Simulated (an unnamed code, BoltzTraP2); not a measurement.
# Strain and the band edges of BaS

What does a small strain do to the gap and valleys of BaS? The cell was relaxed beforehand at this level; its volume lies 2.0 % over that of the starting entry.

Main program and level: unnamed code; DFT PBE, scalar-relativistic, plane waves, PAW.

### 1. Set-up

The structure is cubic, space group Fm-3m (No. 225). The conventional cell has a = 6.429 Å, b = 6.429 Å, c = 6.429 Å, α = 90.00°, β = 90.00°, γ = 90.00°. Nearest to Ba lie 6 S at 3.21 Å. Nearest to S lie 6 Ba at 3.21 Å. Farther neighbours and most contacts between anions are not listed.

### 2. Tighter thresholds

The runs that follow take small differences, which need a base closer to rest than an ordinary relaxation gives.

Input file input.yaml:

```yaml
crystal:
  lattice:
    - [0.0, 3.2143927454, 3.2143927454]
    - [3.2143927454, 0.0, 3.2143927454]
    - [3.2143927454, 3.2143927454, 0.0]
  atoms:
    - { symbol: Ba, position: [0.0, 0.0, 0.0] }
    - { symbol: S, position: [0.5, 0.5, 0.5] }
kpoints:
  mp_grid: { grid: [8, 8, 8] }
hamiltonian:
  xc: pbe
scf:
  occupations: { method: fixed }
output:
  forces: true
  stress: true
  eigenvalues: true
relax:
  adjacent_minimum: "off"
  f_tol: 0.001
  max_steps: 60
  cell: { stress_tol: 0.01 }
```

Run with:

```bash
$ dft run input.yaml --threads 2 --pin off --max-ram 5120MiB --backend cpu --events-out ev --progress --plain --runs-dir out
```

Numbers of over 12 decimals in the logs are rounded to 6 here.

Log:

```text
Engine: dft, x86_64-unknown-linux-gnu
Pseudopotentials: kind: paw
Pseudopotential: Ba, paw, valence charge 10, recommended cutoff 420 eV (normal), Ba.paw
Pseudopotential: S, paw, valence charge 6, recommended cutoff 420 eV (normal), S.paw
Functional definition: PBE
  parameter kappa = 0.804
  parameter beta = 0.066725
  exchange = pbe_x(kappa = kappa, mu = beta*pi^2/3)
[...]
--- Relaxed structure (1 steps of the walk, 1 accepted, 1 SCFs on fresh bases) ---
  F+E_penalty+E_count = -6855.86415217 eV   max|allowed force component| = 2.163e-29 eV/Å   (the final SCF, on the basis selected at the relaxed cell)
  cell:  # Å, volume = 66.4243 Å³
    - [0.0, 3.2143927454, 3.2143927454]
    - [3.2143927454, 0.0, 3.2143927454]
    - [3.2143927454, 3.2143927454, 0.0]
  atoms:
    - { symbol: Ba, position: [0.0, 0.0, 0.0] }
    - { symbol: S, position: [0.500000, 0.500000, 0.500000] }
[key lines of the parts left out:]
SCF converged after 5 iterations
Free energy (F): -6855.864152 eV
Fermi energy:    5.610413 eV
P = ⅓ Tr σ = -0.0073 GPa (-0.073 kbar)
```

The job ended after 2.2 s (2 threads of Intel Xeon Platinum 8259CL at 2.50GHz (Skylake/Cascade Lake), shared host; peak memory 0.4 GiB).

Little changed from the start: no atom moved by 0.005 Å and no cell edge by 0.1 %.

This step gave:

```
free energy                         : -6855.8642 eV
pressure                            : -0.007299 GPa
energy per atom                     : -3427.9321 eV
volume per atom                     : 33.21 Å³
VBM k                               : 0, 0, 0
CBM k                               : 0, -0.5, -0.5
gap on the ground-state mesh        : 2.234 eV
direct gap on the ground-state mesh : 2.350 eV
```

### 3. Curvature at the band edges

The curvature is taken from levels at small steps around each extremum, in 13 directions and at two step lengths.

input.yaml, the sections that differ from step 2:

```yaml
scf:
  occupations: { method: gaussian, width: 0.01 }
  n_extra_bands: 8
output:
  eigenvalues: true
  eigenstates:
    kpoints:
      - [0.0, -0.5, -0.5]
      - [0.0, -0.495907308, -0.495907308]
      - [0.004092692, -0.5, -0.495907308]
      - [0.004092692, -0.495907308, -0.5]
      - [0.00289397, -0.49710603, -0.49421206]
      - [-0.00289397, -0.49710603, -0.5]
      - [0.00289397, -0.49421206, -0.49710603]
      - [-0.00289397, -0.5, -0.49710603]
      [... 151 more points cut here ...]
checkpoint:
  read: start.run
  write: ck
  compress: false
  write_wavefunctions: false
  write_every: 100000
# crystal, kpoints, hamiltonian: as in step 2
# relax: removed
```

Log:

```text
Warning: checkpoint.read: basis.xc_grid differs: saved 2, current 1 (points along each axis for each point of the dense box; where the key is left out runs that use forces, runs that use the stress, dielectric runs by a finite field, finite-displacement phonons, runs of phonons.displacement_patterns under a GGA or a meta-GGA, phonons by method: dfpt, dielectric runs by the response, runs on support functions, runs on [...]
[...]
--- Band table (eV; the first three rows and the last of 29) ---
  k-point 0: bands = [... 4 lower, -4.6532, 5.6104, 5.6104, 5.6104, 9.2022, 9.5695, 9.5695, 9.5695, ... 4 higher]
  k-point 1: bands = [... 4 lower, -4.3623, 5.2299, 5.4255, 5.4255, 9.5268, 9.7851, 9.7851, 9.8009, ... 4 higher]
  k-point 2: bands = [... 4 lower, -3.9257, 4.5360, 5.0520, 5.0520, 9.7183, 10.3920, 10.3920, 10.9621, ... 4 higher]
  k-point 28: bands = [... 4 lower, -4.0603, 4.5801, 5.1745, 5.1745, 9.8892, 9.8892, 11.8777, 12.4448, ... 4 higher]
[key lines of the parts left out:]
SCF converged after 3 iterations
Free energy (F): -6855.864176 eV
Fermi energy:    6.727230 eV
```

Wall time 3.6 s (2 threads); peak memory 0.4 GiB.

This step gave:

```
gap                             : 2.234 eV
least direct gap at the extrema : 2.350 eV
```

Principal masses from central differences at 0.008 and 0.03 1/Å; none where several bands meet, where no mass tensor could be fitted or where the gap at the point is too small for a parabola. Band extrema:

```
      band  point  k1    k2    k3  valleys in the zone  degeneracy  E - E_VBM (eV)  direct gap there (eV)  m1 (m_e)  m2 (m_e)  m3 (m_e)  DOS mass of one valley (m_e)  conductivity mass (m_e)  non-parabolicity (1/eV)
conduction      X   0  -0.5  -0.5                    3           1           2.234                   2.35     0.339     0.339       1.3                         0.531                     0.45                        -
   valence      Γ   0     0     0                    1           3               0                  3.592         -         -         -                             -                        -                        -
   valence      X   0  -0.5  -0.5                    3           2         -0.1161                   2.35         -         -         -                             -                        -                        -
```

The refined gap is 2.234 eV, within a few meV of the value on the ground-state mesh. The valence top is threefold here, which spin–orbit coupling would split.

### 4. Strained cell: uniform, +0.5 %

Uniform scaling of the cell gives the volume potentials and the stiffness against it.

The cell differs from the one that the last finished run ended in (a 4.546 → 4.569 Å, b 4.546 → 4.569 Å, c 4.546 → 4.569 Å).

Input file input.yaml:

```yaml
crystal:
  lattice:
    - [0.0, 3.2304647091, 3.2304647091]
    - [3.2304647091, 0.0, 3.2304647091]
    - [3.2304647091, 3.2304647091, 0.0]
  atoms:
    - { symbol: Ba, position: [0.0, 0.0, 0.0] }
    - { symbol: S, position: [0.5, 0.5, 0.5] }
kpoints:
  mp_grid: { grid: [6, 6, 6] }
hamiltonian:
  xc: pbe
scf:
  occupations: { method: gaussian, width: 0.01 }
  n_extra_bands: 8
output:
  forces: true
  stress: true
  eigenvalues: true
  eigenstates:
    kpoints: [[0.0, 0.5, 0.5], [0.5, 0.0, 0.5], [0.5, 0.5, 0.0], [0.0, 0.0, 0.0]]
  write_potential: true
  volumetric_format: npy
```

Log:

```text
[...]
Crystal: 2 atoms, lattice volume = 67.426 Å³
Basis set: ecut = 420 eV, 1363 PW (Γ), exchange–correlation on 64×64×64 points (8 copies of the dense FFT grid, shifted against one another)
Bands: 16, of which v1, the nominal top of the filled ones, is band 8 counted from 1 (7 counted from 0)
Symmetry: 48 space group operations
[...]
k-points: 16 of 216
[...]
k-point 0: bands = [... 4 lower, -4.7696, 5.4743, 5.4743, 5.4743, 8.9915, 9.4262, 9.4262, 9.4262, ... 4 higher]
  k-point 1: bands = [... 4 lower, -4.3643, 4.8746, 5.1794, 5.1794, 9.4104, 9.7979, 9.7979, 9.9411, ... 4 higher]
  k-point 2: bands = [... 4 lower, -3.8659, 4.0282, 4.7137, 4.7137, 9.8909, 10.7989, 10.7989, 11.3781, ... 4 higher]
  k-point 15: bands = [... 4 lower, -4.3187, 4.6636, 4.9875, 5.1314, 8.7303, 10.8986, 11.5700, 12.3285, ... 4 higher]
[key lines of the parts left out:]
SCF converged after 7 iterations
Free energy (F): -6855.862072 eV
Fermi energy:    6.600865 eV
P = ⅓ Tr σ = -0.6098 GPa (-6.098 kbar)
```

Run time: 1.1 s. Hardware: 2 threads; peak memory 0.38 GiB.

From the run's Fermi level; bands 1 to 8 are filled. Levels at the listed points:

```
 k1   k2   k3  band 6 (eV)  band 7 (eV)  band 8 (eV)  band 9 (eV)  band 10 (eV)  band 11 (eV)
  0  0.5  0.5       -1.615       -1.251       -1.251        1.127          4.78         4.803
0.5    0  0.5       -1.615       -1.251       -1.251        1.127          4.78         4.803
0.5  0.5    0       -1.615       -1.251       -1.251        1.127          4.78         4.803
  0    0    0       -1.127       -1.127       -1.127        2.391         2.825         2.825
```

The pressure is -0.61 GPa.

The run ends at a pressure of -0.61 GPa.

### 5. Strained cell: uniform, -0.5 %

The same strain reversed: the difference of the two runs gives the linear term.

The cell differs from the one that the last finished run ended in (a 4.569 → 4.523 Å, b 4.569 → 4.523 Å, c 4.569 → 4.523 Å).

input.yaml, as its differences from that of step 4:

```diff
@@ -2,5 +2,5 @@
   lattice:
-    - [0.0, 3.2304647091, 3.2304647091]
-    - [3.2304647091, 0.0, 3.2304647091]
-    - [3.2304647091, 3.2304647091, 0.0]
+    - [0.0, 3.1983207817, 3.1983207817]
+    - [3.1983207817, 0.0, 3.1983207817]
+    - [3.1983207817, 3.1983207817, 0.0]
   atoms:
```

Log:

```text
[...]
Crystal: 2 atoms, lattice volume = 65.433 Å³
Basis set: ecut = 420 eV, 1243 PW (Γ), exchange–correlation on 64×64×64 points (8 copies of the dense FFT grid, shifted against one another)
Bands: 16, of which v1, the nominal top of the filled ones, is band 8 counted from 1 (7 counted from 0)
Symmetry: 48 space group operations
[...]
k-points: 16 of 216
[...]
k-point 0: bands = [... 4 lower, -4.5332, 5.7503, 5.7503, 5.7503, 9.4179, 9.7150, 9.7150, 9.7150, ... 4 higher]
  k-point 1: bands = [... 4 lower, -4.0554, 5.1339, 5.4380, 5.4380, 9.7128, 10.0993, 10.0993, 10.3754, ... 4 higher]
  k-point 2: bands = [... 4 lower, -3.5120, 4.2592, 4.9485, 4.9485, 10.2085, 11.1377, 11.1377, 11.8319, ... 4 higher]
  k-point 15: bands = [... 4 lower, -4.0190, 4.9111, 5.2905, 5.4212, 9.0021, 11.2450, 11.9917, 12.7530, ... 4 higher]
[key lines of the parts left out:]
SCF converged after 6 iterations
Free energy (F): -6855.862080 eV
Fermi energy:    6.856382 eV
P = ⅓ Tr σ = 0.6428 GPa (6.428 kbar)
```

It took 1.1 s on 2 threads; peak memory 0.37 GiB.

From the run's Fermi level; bands 1 to 8 are filled. Levels at the listed points:

```
 k1   k2   k3  band 6 (eV)  band 7 (eV)  band 8 (eV)  band 9 (eV)  band 10 (eV)  band 11 (eV)
  0  0.5  0.5       -1.558       -1.214       -1.214        1.106         4.908         4.987
0.5    0  0.5       -1.558       -1.214       -1.214        1.106         4.908         4.987
0.5  0.5    0       -1.558       -1.214       -1.214        1.106         4.908         4.987
  0    0    0       -1.106       -1.106       -1.106        2.562         2.859         2.859
```

The pressure is 0.64 GPa.

The run ends at a pressure of 0.64 GPa.

### 6. Strained cell: along z, +0.5 %

A stretch along z lowers the symmetry: it can split degenerate edges and shift valleys on the z axis against those on x and y.

The cell differs from the one that the last finished run ended in (a 4.523 → 4.557 Å, b 4.523 → 4.557 Å, c 4.523 → 4.546 Å).

input.yaml, as its differences from that of step 5:

```diff
@@ -2,5 +2,5 @@
   lattice:
-    - [0.0, 3.1983207817, 3.1983207817]
-    - [3.1983207817, 0.0, 3.1983207817]
-    - [3.1983207817, 3.1983207817, 0.0]
+    - [0.0, 3.2143927454, 3.2304647091]
+    - [3.2143927454, 0.0, 3.2304647091]
+    - [3.2143927454, 3.2143927454, 0.0]
   atoms:
```

Log:

```text
[...]
Crystal: 2 atoms, lattice volume = 66.756 Å³
Basis set: ecut = 420 eV, 1315 PW (Γ), exchange–correlation on 64×64×64 points (8 copies of the dense FFT grid, shifted against one another)
Bands: 16, of which v1, the nominal top of the filled ones, is band 8 counted from 1 (7 counted from 0)
Symmetry: 16 space group operations
[...]
k-points: 30 of 216
[...]
k-point 0: bands = [... 4 lower, -4.6920, 5.5559, 5.5696, 5.5696, 9.1306, 9.4990, 9.5331, 9.5331, ... 4 higher]
  k-point 1: bands = [... 4 lower, -4.2636, 4.9598, 5.2619, 5.2670, 9.5105, 9.8889, 9.9064, 10.0821, ... 4 higher]
  k-point 2: bands = [... 4 lower, -3.7500, 4.1041, 4.7906, 4.7913, 9.9959, 10.9083, 10.9136, 11.5263, ... 4 higher]
  k-point 29: bands = [... 4 lower, -4.6007, 5.0719, 5.4520, 5.4520, 7.8072, 11.5153, 11.5322, 13.0352, ... 4 higher]
[key lines of the parts left out:]
SCF converged after 7 iterations
Free energy (F): -6855.863555 eV
Fermi energy:    6.686814 eV
P = ⅓ Tr σ = -0.2092 GPa (-2.092 kbar)
```

Elapsed: 1.5 s, on 2 threads; peak memory 0.4 GiB.

From the run's Fermi level; bands 1 to 8 are filled. Levels at the listed points:

```
 k1   k2   k3  band 6 (eV)  band 7 (eV)  band 8 (eV)  band 9 (eV)  band 10 (eV)  band 11 (eV)
  0  0.5  0.5       -1.591       -1.252       -1.235        1.117         4.816         4.871
0.5    0  0.5       -1.591       -1.252       -1.235        1.117         4.816         4.871
0.5  0.5    0       -1.615       -1.235       -1.235         1.12         4.829         4.845
  0    0    0       -1.131       -1.117       -1.117        2.444         2.812         2.846
```

At this level the gap is 2.23 eV on the k-mesh of the self-consistent run, which can miss the band edges.

### 7. Strained cell: along z, -0.5 %

The same strain reversed: the difference of the two runs gives the linear term.

The cell differs from the one that the last finished run ended in (a 4.557 → 4.534 Å, b 4.557 → 4.534 Å, γ 59.8 → 60.2°).

input.yaml, as its differences from that of step 6:

```diff
@@ -2,4 +2,4 @@
   lattice:
-    - [0.0, 3.2143927454, 3.2304647091]
-    - [3.2143927454, 0.0, 3.2304647091]
+    - [0.0, 3.2143927454, 3.1983207817]
+    - [3.2143927454, 0.0, 3.1983207817]
     - [3.2143927454, 3.2143927454, 0.0]
```

Log:

```text
[...]
Crystal: 2 atoms, lattice volume = 66.092 Å³
Basis set: ecut = 420 eV, 1275 PW (Γ), exchange–correlation on 64×64×64 points (8 copies of the dense FFT grid, shifted against one another)
Bands: 16, of which v1, the nominal top of the filled ones, is band 8 counted from 1 (7 counted from 0)
Symmetry: 16 space group operations
[...]
k-points: 30 of 216
[...]
k-point 0: bands = [... 4 lower, -4.6133, 5.6521, 5.6521, 5.6667, 9.2727, 9.6064, 9.6064, 9.6411, ... 4 higher]
  k-point 1: bands = [... 4 lower, -4.1606, 5.0462, 5.3478, 5.3534, 9.6113, 9.9891, 10.0072, 10.2268, ... 4 higher]
  k-point 2: bands = [... 4 lower, -3.6321, 4.1810, 4.8688, 4.8694, 10.1017, 11.0213, 11.0265, 11.6776, ... 4 higher]
  k-point 29: bands = [... 4 lower, -4.5234, 5.2092, 5.5376, 5.5376, 7.8812, 11.6506, 11.6885, 13.1770, ... 4 higher]
[key lines of the parts left out:]
SCF converged after 6 iterations
Free energy (F): -6855.863560 eV
Fermi energy:    6.773962 eV
P = ⅓ Tr σ = 0.2082 GPa (2.082 kbar)
```

Elapsed: 1.5 s, on 2 threads; peak memory 0.4 GiB; 2.8 s of CPU time.

From the run's Fermi level; bands 1 to 8 are filled. Levels at the listed points:

| k1 | k2 | k3 | band 6 (eV) | band 7 (eV) | band 8 (eV) | band 9 (eV) | band 10 (eV) | band 11 (eV) |
| --- | --- | --- | --- | --- | --- | --- | --- | --- |
| 0 | 0.5 | 0.5 | -1.59 | -1.236 | -1.218 | 1.111 | 4.852 | 4.926 |
| 0.5 | 0 | 0.5 | -1.59 | -1.236 | -1.218 | 1.111 | 4.852 | 4.926 |
| 0.5 | 0.5 | 0 | -1.565 | -1.236 | -1.236 | 1.107 | 4.877 | 4.915 |
| 0 | 0 | 0 | -1.122 | -1.122 | -1.107 | 2.499 | 2.833 | 2.833 |

The run ends at a pressure of 0.21 GPa.

### 8. Strained cell: shear along [111], +0.5 %

A shear along [111] gives the trigonal potential and C44.

The cell differs from the one that the last finished run ended in (a 4.534 → 4.569 Å, b 4.534 → 4.569 Å, c 4.546 → 4.569 Å, α 59.9 → 59.3°, β 59.9 → 59.3°, γ 60.2 → 59.3°).

input.yaml, the sections that differ from step 7:

```yaml
crystal:
  lattice:
    - [0.0321439275, 3.2304647091, 3.2304647091]
    - [3.2304647091, 0.0321439275, 3.2304647091]
    - [3.2304647091, 3.2304647091, 0.0321439275]
  atoms:
    - { symbol: Ba, position: [0.0, 0.0, 0.0] }
    - { symbol: S, position: [0.5, 0.5, 0.5] }
# kpoints, hamiltonian, scf, output: as in step 7
```

Log:

```text
[...]
Crystal: 2 atoms, lattice volume = 66.419 Å³
Basis set: ecut = 420 eV, 1291 PW (Γ), exchange–correlation on 64×64×64 points (8 copies of the dense FFT grid, shifted against one another)
Bands: 16, of which v1, the nominal top of the filled ones, is band 8 counted from 1 (7 counted from 0)
Symmetry: 12 space group operations
[...]
k-points: 32 of 216
[...]
k-point 0: bands = [... 4 lower, -4.6517, 5.5888, 5.6243, 5.6243, 9.1929, 9.5022, 9.6091, 9.6091, ... 4 higher]
  k-point 1: bands = [... 4 lower, -4.2129, 5.0101, 5.2819, 5.3223, 9.5618, 9.8801, 9.9900, 10.1800, ... 4 higher]
  k-point 2: bands = [... 4 lower, -3.6943, 4.1463, 4.7938, 4.8470, 10.0478, 10.9057, 11.0253, 11.6257, ... 4 higher]
  k-point 31: bands = [... 4 lower, -3.4727, 3.7902, 4.6715, 4.6715, 11.1106, 11.1457, 11.8934, 11.8934, ... 4 higher]
[key lines of the parts left out:]
SCF converged after 7 iterations
Free energy (F): -6855.862842 eV
Fermi energy:    6.734407 eV
P = ⅓ Tr σ = -0.0081 GPa (-0.081 kbar)
```

Elapsed: 1.7 s, on 2 threads; peak memory 0.41 GiB; 3.1 s of CPU time.

(Continued in part 2 of 2.)

[Launcher and loader lines and one remark on files are left out of these logs.]

[Logs are printed without paths, hosts, clocks, repeated set-up lines and the standing remarks that a program may print on its own settings, such as how far it seeks lower states.]

[Hosts, paths, dates, database ids (printed as entryN), source tags and the programs' standing remarks are cut or masked in the printed files.]
